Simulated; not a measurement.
# FeSi2 (Cmce): the gap up the ladder of methods, part 2 of 2

Wanted: a ladder of band gaps for FeSi2 (Cmce), from density functionals to G0W0.

Density functionals, hybrids and G0W0, plane waves, PAW. Known limits of the many-body steps: finite bands, screening cutoff and k mesh; no spin-orbit coupling in G0W0; no spin polarisation; large ε∞ on the G0W0 mesh; screening cutoff under 40 eV in some runs.

So far. Step 4 (HSE06 on the 2×2×2 mesh): Over mesh and listed points the gap is 1.620 eV, from k = (0.500, 0.500, 0.000) to k = (0.000, 0.000, 0.500). The least direct gap found is 1.717 eV, at k = (0.500, 0.500, 0.000). HSE06 against LDA: 1.620 − 0.636 = +0.984 eV. The runs also differ in mesh (4×4×4 and 2×2×2), and the conduction bottom lies at another k point, so how much of this comes from the functional alone is not known.

In doubt: one-shot GW on d or f shells is unsure (steps 6, 7, 8), so the values of those runs are not to be relied on; masses and optical values from hybrid runs of this build are listed as unsure (step 7), which bears on the screening that GW takes from such a start.

## (6) G0W0@r2SCAN, 2×2×2 mesh, 898 empty bands, screening to 120 eV

G0W0 replaces the xc potential by a self-energy built once from the orbitals of the start. Levels are corrected in the window of bands that the input names, at points of the mesh.

This step: G0W0 on r2SCAN, plane waves, PAW.

File input.yaml:

```yaml
crystal:
  lattice:
    - [4.9315, -3.8955, 0.0]
    - [4.9315, 3.8955, 0.0]
    - [0.0, 0.0, 7.833]
  atoms:
    - { symbol: Fe, position: [0.1914, 0.8086, 0.1851] }
    - { symbol: Fe, position: [0.3086, 0.6914, 0.6851] }
    - { symbol: Fe, position: [0.8086, 0.1914, 0.8149] }
    - { symbol: Fe, position: [0.6914, 0.3086, 0.3149] }
    - { symbol: Fe, position: [0.2146, 0.2146, 0.0] }
    - { symbol: Fe, position: [0.2854, 0.2854, 0.5] }
    - { symbol: Fe, position: [0.7854, 0.7854, 0.0] }
    - { symbol: Fe, position: [0.7146, 0.7146, 0.5] }
    - { symbol: Si, position: [0.3277, 0.4177, 0.2261] }
    - { symbol: Si, position: [0.1723, 0.0823, 0.7261] }
    - { symbol: Si, position: [0.4177, 0.3277, 0.7739] }
    - { symbol: Si, position: [0.0823, 0.1723, 0.2739] }
    - { symbol: Si, position: [0.6723, 0.5823, 0.7739] }
    - { symbol: Si, position: [0.8277, 0.9177, 0.2739] }
    - { symbol: Si, position: [0.5823, 0.6723, 0.2261] }
    - { symbol: Si, position: [0.9177, 0.8277, 0.7261] }
    - { symbol: Si, position: [0.8536, 0.4028, 0.0512] }
    - { symbol: Si, position: [0.6464, 0.0972, 0.5512] }
    - { symbol: Si, position: [0.4028, 0.8536, 0.9488] }
    - { symbol: Si, position: [0.0972, 0.6464, 0.4488] }
    - { symbol: Si, position: [0.1464, 0.5972, 0.9488] }
    - { symbol: Si, position: [0.3536, 0.9028, 0.4488] }
    - { symbol: Si, position: [0.5972, 0.1464, 0.0512] }
    - { symbol: Si, position: [0.9028, 0.3536, 0.5512] }
kpoints:
  mp_grid: { grid: [2, 2, 2] }
hamiltonian:
  xc: r2scan
scf:
  occupations: { method: fixed }
gw:
  n_empty_bands: 898
  ecut_chi: 120.0
  qp_bands: [v4, c4]
  qp_kpoints: band_edges
  screening: { model: contour_deformation }
```

On the command line:

```console
> dft run input.yaml --threads 24 --pin off --max-ram 82944MiB --backend cuda --events-out ev --progress --plain --runs-dir out --devices 1 --max-vram 78GiB
```

Numbers of over 12 decimals in the logs are rounded to 6 here.

The program printed:

```text
GPUs: using 1 of 1 available (devices: 1).
[...]
Crystal: 24 atoms, lattice volume = 300.954 Å³
Basis set: ecut = 500 eV, 7647 PW (Γ), exchange–correlation on 192×192×240 points (64 copies of the dense FFT grid, shifted against one another)
Bands: 120, of which v1, the nominal top of the filled ones, is band 96 counted from 1 (95 counted from 0)
Symmetry: 8 space group operations
[...]
k-points: 6 of 8
[...]
5    95     12.8700   -33.7068     5.3630   -29.2276  0.6630    13.7355    13.7537  root *
     5    96     12.8700   -33.7068     5.3630   -29.2276  0.6630    13.7355    13.7537  root *
     5    97     14.3639   -23.4565    -3.5523   -27.8330  0.6904    15.2054    15.1881  root *
     5    98     14.3639   -23.4565    -3.5523   -27.8330  0.6904    15.2054    15.1881  root *
     5    99     14.5163   -22.9902    -3.0326   -26.8031  0.7009    15.3099    15.2965  root *
     5   100     14.5163   -22.9902    -3.0326   -26.8031  0.7009    15.3099    15.2965  root *
[key lines of the parts left out:]
SCF converged after 11 iterations
```

It took 12 s on 1 × NVIDIA GB200 (shared by 2 runs) with 24 threads of Arm Neoverse V2, shared host; peak memory 3.7 GiB.

This step gave:

* bands summed: 994
* RPA ε∞ on this mesh (eigenvalues): 20.84, 21.58, 21.70
* plane waves in the screening matrix: 887
* G0W0 gap over the corrected points: 1.184 eV
* k of the valence top: -0.5, -0.5, 0
* k of the conduction bottom: 0, 0, 0
* starting gap on the mesh: 0.9668 eV
* Z at the valence top: 0.6587
* Z at the conduction bottom: 0.7257
* least direct G0W0 gap over the corrected points: 1.326 eV

Over all 6 irreducible mesh points the G0W0 gap is 1.184 eV, from k = (-0.500, -0.500, 0.000) to k = Γ. The r2SCAN gap of this run on the mesh is 0.967 eV. Other states bound it: the two that bound the G0W0 gap lie 1.601 eV apart in r2SCAN, so state for state the correction is 1.184 − 1.601 = −0.417 eV, while gap against gap it is 1.184 − 0.967 = +0.217 eV. The program's warnings for this run: eigensolver not converged.

## (7) G0W0@HSE06, 2×2×2 mesh, 417 empty bands, screening to 72 eV

This step: G0W0 on HSE06, plane waves, PAW.

input.yaml, as its differences from that of step 6:

```diff
@@ -33,3 +33,3 @@
 hamiltonian:
-  xc: r2scan
+  xc: hse06
 scf:
@@ -37,4 +37,4 @@
 gw:
-  n_empty_bands: 898
-  ecut_chi: 120.0
+  n_empty_bands: 417
+  ecut_chi: 72
   qp_bands: [v4, c4]
```

The program printed:

```text
GPUs: using 1 of 1 available (devices: 1).
[...]
Crystal: 24 atoms, lattice volume = 300.954 Å³
Basis set: ecut = 420 eV, 5883 PW (Γ)
Bands: 120, of which v1, the nominal top of the filled ones, is band 96 counted from 1 (95 counted from 0)
Symmetry: 8 space group operations
[...]
k-points: 6 of 8
[...]
0    98     14.7088   -21.9016    -3.8270   -26.5574  0.7259    15.5471    15.5375  root
     0    99     14.7313   -24.4519    -3.6058   -29.0162  0.7142    15.7036    15.6897  root
     0   100     14.8157   -16.8931    -3.6806   -21.1386  0.7527    15.3845    15.3806  root
[...]
5    97     14.7195   -22.0852    -2.9833   -25.9384  0.7348    15.5985    15.5894  root
     5    98     14.7195   -22.0852    -2.9833   -25.9384  0.7348    15.5985    15.5894  root
     5    99     14.7364   -21.5677    -3.5128   -25.8946  0.7292    15.5594    15.5504  root
     5   100     14.7364   -21.5677    -3.5128   -25.8946  0.7292    15.5594    15.5504  root
```

Wall time 25 s (1 × NVIDIA GB200 (shared by 2 runs) with 24 threads); peak memory 2.6 GiB.

Numbers from this step:

```yaml
bands_summed: 513
rpa_eps_infinity_on_this_mesh_eigenvalues: 15.30, 15.83, 16.17
plane_waves_in_the_screening_matrix: 417
g0w0_gap_over_the_corrected_points: 1.819 eV
k_of_the_valence_top: 0, 0, -0.5
k_of_the_conduction_bottom: 0, 0, 0
starting_gap_on_the_mesh: 1.620 eV
z_at_the_valence_top: 0.7475
z_at_the_conduction_bottom: 0.7527
least_direct_g0w0_gap_over_the_corrected_points: 1.846 eV
```

Over all 6 irreducible mesh points the G0W0 gap is 1.819 eV, from k = (0.000, 0.000, -0.500) to k = Γ. The HSE06 gap of this run on the mesh is 1.620 eV. Other states bound it: the two that bound the G0W0 gap lie 2.221 eV apart in HSE06, so state for state the correction is 1.819 − 2.221 = −0.402 eV, while gap against gap it is 1.819 − 1.620 = +0.199 eV. G0W0@HSE06 against G0W0@r2SCAN with 513 bands (a further run, in the table below): 1.819 − 1.302 = +0.517 eV. The runs also differ in plane-wave cutoff (500 eV and 420 eV), and the valence top lies at another k point, so how much of this comes from the start alone is not known.

## (8) G0W0@LDA, 2×2×2 mesh, 417 empty bands, screening to 72 eV

This step: G0W0 on LDA, plane waves, PAW.

input.yaml, as its differences from that of step 7:

```diff
@@ -33,3 +33,3 @@
 hamiltonian:
-  xc: hse06
+  xc: lda
 scf:
```

The program printed:

```text
GPUs: using 1 of 1 available (devices: 1).
[...]
Crystal: 24 atoms, lattice volume = 300.954 Å³
Basis set: ecut = 420 eV, 5883 PW (Γ)
Bands: 120, of which v1, the nominal top of the filled ones, is band 96 counted from 1 (95 counted from 0)
Symmetry: 8 space group operations
[...]
k-points: 6 of 8
[...]
0    99     14.0926   -22.7446    -2.9728   -26.8371  0.6932    15.2561    15.2124  root
     0   100     14.1422   -17.0903    -3.4095   -21.3751  0.7222    15.0418    15.0175  root
[...]
5    97     13.9617   -23.7824    -3.1138   -28.1187  0.6870    15.2381    15.1842  root
     5    98     13.9617   -23.7824    -3.1138   -28.1187  0.6870    15.2381    15.1842  root
     5    99     14.1779   -22.9644    -2.7639   -26.8515  0.6971    15.3434    15.3011  root
     5   100     14.1779   -22.9644    -2.7639   -26.8515  0.6971    15.3434    15.3011  root
[key lines of the parts left out:]
SCF converged after 10 iterations
Free energy (F): -45112.010110 eV
```

Elapsed: 5.9 s, on 1 × NVIDIA GB200 (shared by 2 runs) with 24 threads; peak memory 1.7 GiB.

This step gave:

```yaml
bands_summed: 513
rpa_eps_infinity_on_this_mesh_eigenvalues: 25.89, 26.24, 27.12
plane_waves_in_the_screening_matrix: 417
g0w0_gap_over_the_corrected_points: 1.124 eV
k_of_the_valence_top: 0, 0, -0.5
k_of_the_conduction_bottom: 0, 0, 0
starting_gap_on_the_mesh: 0.6791 eV
z_at_the_valence_top: 0.6863
z_at_the_conduction_bottom: 0.7222
least_direct_g0w0_gap_over_the_corrected_points: 1.173 eV
```

Over all 6 irreducible mesh points the G0W0 gap is 1.124 eV, from k = (0.000, 0.000, -0.500) to k = Γ. The LDA gap of this run on the mesh is 0.679 eV. Other states bound it: the two that bound the G0W0 gap lie 1.188 eV apart in LDA, so state for state the correction is 1.124 − 1.188 = −0.064 eV, while gap against gap it is 1.124 − 0.679 = +0.445 eV. G0W0@LDA against G0W0@HSE06 with 513 bands: 1.124 − 1.819 = −0.695 eV, with the same mesh, files and cutoffs, and both edges at the same k points.

## (9) All levels together

Each gap is the least one over the points named; times are wall times on shared hosts, not benchmarks. A G0W0 time includes the run's own self-consistent start. Runs with listed points see these and the mesh alone, so an edge that moves elsewhere is missed. Rows marked * are further runs, not shown as steps, whose inputs differ from the G0W0 step on the same start in the columns given; solver thresholds can differ too. Symmetry makes (0.500, 0.500, 0.000) and (-0.500, -0.500, 0.000) one point. Symmetry makes (0.000, 0.000, 0.500) and (0.000, 0.000, -0.500) one point.

| level | mesh | files, cutoff | bands summed, screening | points | gap (eV) | valence top | conduction bottom | least direct gap (eV) | time |
| --- | --- | --- | --- | --- | --- | --- | --- | --- | --- |
| LDA | 4×4×4 | soft_2 PAW, 420 eV | - | mesh and listed points | 0.636 | (0.500, 0.500, 0.000) | (0.000, 0.000, 0.250) | 0.701 | 2.8 s |
| r2SCAN | 4×4×4 | soft_2 PAW, 500 eV | - | mesh and path | 0.946 | (0.500, 0.500, 0.000) | (0.000, 0.000, 0.350) | 1.024 | 5 s |
| HSE06 | 2×2×2 | soft_2 PAW, 420 eV | - | mesh and listed points | 1.620 | (0.500, 0.500, 0.000) | (0.000, 0.000, 0.500) | 1.717 | 11 s |
| PBE0 | 2×2×2 | soft_2 PAW, 420 eV | - | mesh and listed points | 2.321 | (0.500, 0.500, 0.000) | (0.000, 0.000, 0.500) | 2.416 | 11 s |
| G0W0@r2SCAN* | 2×2×2 | soft_2 PAW, 500 eV | 243, 36 eV | all 6 irreducible mesh points | 1.557 | (0.000, 0.000, -0.500) | (0.000, 0.000, -0.500) | 1.557 | 4.1 s |
| G0W0@r2SCAN* | 2×2×2 | soft_2 PAW, 500 eV | 513, 72 eV | all 6 irreducible mesh points | 1.302 | (-0.500, -0.500, 0.000) | Γ | 1.398 | 5.8 s |
| G0W0@r2SCAN | 2×2×2 | soft_2 PAW, 500 eV | 994, 120 eV | all 6 irreducible mesh points | 1.184 | (-0.500, -0.500, 0.000) | Γ | 1.326 | 12 s |
| G0W0@HSE06 | 2×2×2 | soft_2 PAW, 420 eV | 513, 72 eV | all 6 irreducible mesh points | 1.819 | (0.000, 0.000, -0.500) | Γ | 1.846 | 25 s |
| G0W0@LDA | 2×2×2 | soft_2 PAW, 420 eV | 513, 72 eV | all 6 irreducible mesh points | 1.124 | (0.000, 0.000, -0.500) | Γ | 1.173 | 5.9 s |

## (10) Summary of results

```
LDA, over mesh and listed points                                   : 0.636 eV
r2SCAN, over mesh and path                                         : 0.946 eV
HSE06, over mesh and listed points                                 : 1.620 eV
PBE0, over mesh and listed points                                  : 2.321 eV
G0W0@r2SCAN (994 bands, 2×2×2), over all 6 irreducible mesh points : 1.184 eV
G0W0@HSE06, over all 6 irreducible mesh points                     : 1.819 eV
G0W0@LDA, over all 6 irreducible mesh points                       : 1.124 eV
known limits                                                       : finite bands, screening cutoff and k mesh; no spin-orbit coupling in G0W0; no spin polarisation; large ε∞ on the G0W0 mesh; screening cutoff under 40 eV in some runs
```

What this shows: The rows run from 0.636 eV (LDA) to 2.321 eV (PBE0). They differ in mesh, plane-wave cutoff, bands and screening cutoff of G0W0 and the points over which the gap was sought as well as in level, so only pairs that share these are like for like. PBE0 against HSE06: 2.321 − 1.620 = +0.701 eV, with the same mesh, files and cutoff, and both edges at the same k points. G0W0@LDA against G0W0@HSE06 with 513 bands: 1.124 − 1.819 = −0.695 eV, with the same mesh, files and cutoffs, and both edges at the same k points. G0W0@r2SCAN (994 bands, 2×2×2) moves the gap of its own start on the mesh by 1.184 − 0.967 = +0.217 eV, with other states at the edges (they lie 1.601 eV apart at the start). Over mesh and path, r2SCAN puts the conduction bottom at k = (0.000, 0.000, 0.350), where no G0W0 correction was computed. The G0W0 gap over the whole zone is therefore not known from this run; at its settings it can only be equal to or under the 1.184 eV found, and no correction is carried over from another point. For the start itself the gap is 0.946 eV over mesh and path and 0.967 eV on the mesh of the G0W0 run, in runs that differ in mesh (4×4×4 and 2×2×2). G0W0@HSE06 moves the gap of its own start on the mesh by 1.819 − 1.620 = +0.199 eV, with other states at the edges (they lie 2.221 eV apart at the start). Both edges that HSE06 shows over mesh and listed points lie at k points where levels were corrected. G0W0 has the valence top and conduction bottom at another k point than that. Levels at other points were not corrected, so a lower G0W0 gap elsewhere in the zone is not ruled out. G0W0@LDA moves the gap of its own start on the mesh by 1.124 − 0.679 = +0.445 eV, with other states at the edges (they lie 1.188 eV apart at the start). Over mesh and listed points, LDA puts the conduction bottom at k = (0.000, 0.000, 0.250), where no G0W0 correction was computed. The G0W0 gap over the whole zone is therefore not known from this run; at its settings it can only be equal to or under the 1.124 eV found, and no correction is carried over from another point. For the start itself the gap is 0.636 eV over mesh and listed points and 0.679 eV on the mesh of the G0W0 run, in runs that differ in mesh (4×4×4 and 2×2×2). For G0W0@r2SCAN: from 243 bands and 36 eV to 994 bands and 120 eV the gap moves by 1.184 − 1.557 = −0.373 eV (rung by rung 1.557, 1.302, 1.184 eV); bands and screening cutoff rise together, so their parts are not told apart. The states that bound the gap change along the series, so no limit is drawn and it is not known. The other G0W0 rows are shown at one basis each (513 bands), so their distance from the limit is not known here. For G0W0@r2SCAN (994 bands, 2×2×2): the program's warnings for this run: eigensolver not converged. The G0W0 runs are scalar-relativistic. The runs have no spin polarisation, and the cell holds Fe; whether a magnetic state lies lower is not shown here. Where d states form a band edge, one-shot GW is known to depend on its start; the orbital character of the edges was not analysed here. The largest eigenvalue of the RPA ε∞ is large: 27 in G0W0@LDA (2×2×2, 513 bands). A coarse mesh can overstate it where a direct gap is narrow; the runs shown don't test that. No pair of G0W0 runs that differ in the mesh alone is shown (2×2×2 is a supercell whose nearest images lie 13 Å apart), so the error from the mesh is not known here. G0W0@r2SCAN runs of this series with other atomic data on the same mesh, not shown as steps, give 1.305 eV (hard PAW, 1060 eV, 513 bands, screening to 72 eV; the table's row with the same empty bands and screening cutoff has 1.302 eV); where bands and cutoffs differ too, the part of the files is not isolated. A screening cutoff under 40 eV is crude: G0W0@r2SCAN with 243 bands at 36 eV.

[Paths, hosts, dates, memory and timing lines, banners, echoed tables and standing remarks are left out of the program output.]

[Logs are printed without paths, hosts, clocks, repeated set-up lines and the standing remarks that a program may print on its own settings, such as how far it seeks lower states.]

[Runs of the session that timed out or met a known fault of the program may be left out.]

[Cells called generated may have been cut or substituted from an entry of the Crystallography Open Database or the Materials Project.]

[Hosts, paths, dates, database ids (printed as entryN), source tags and the programs' standing remarks are cut or masked in the printed files.]

[Where an RPA ε∞ is given, it is that of the G0W0 mesh and is not shown converged in it. Names of k-points follow the symmetry that the program found, which can be lower than the space group named. Band edges on a path are those of the sampled points; other points can move an edge, and change direct to indirect where valleys lie close.]

[Hybrid gaps are those of their k-mesh and are not shown converged in it.]
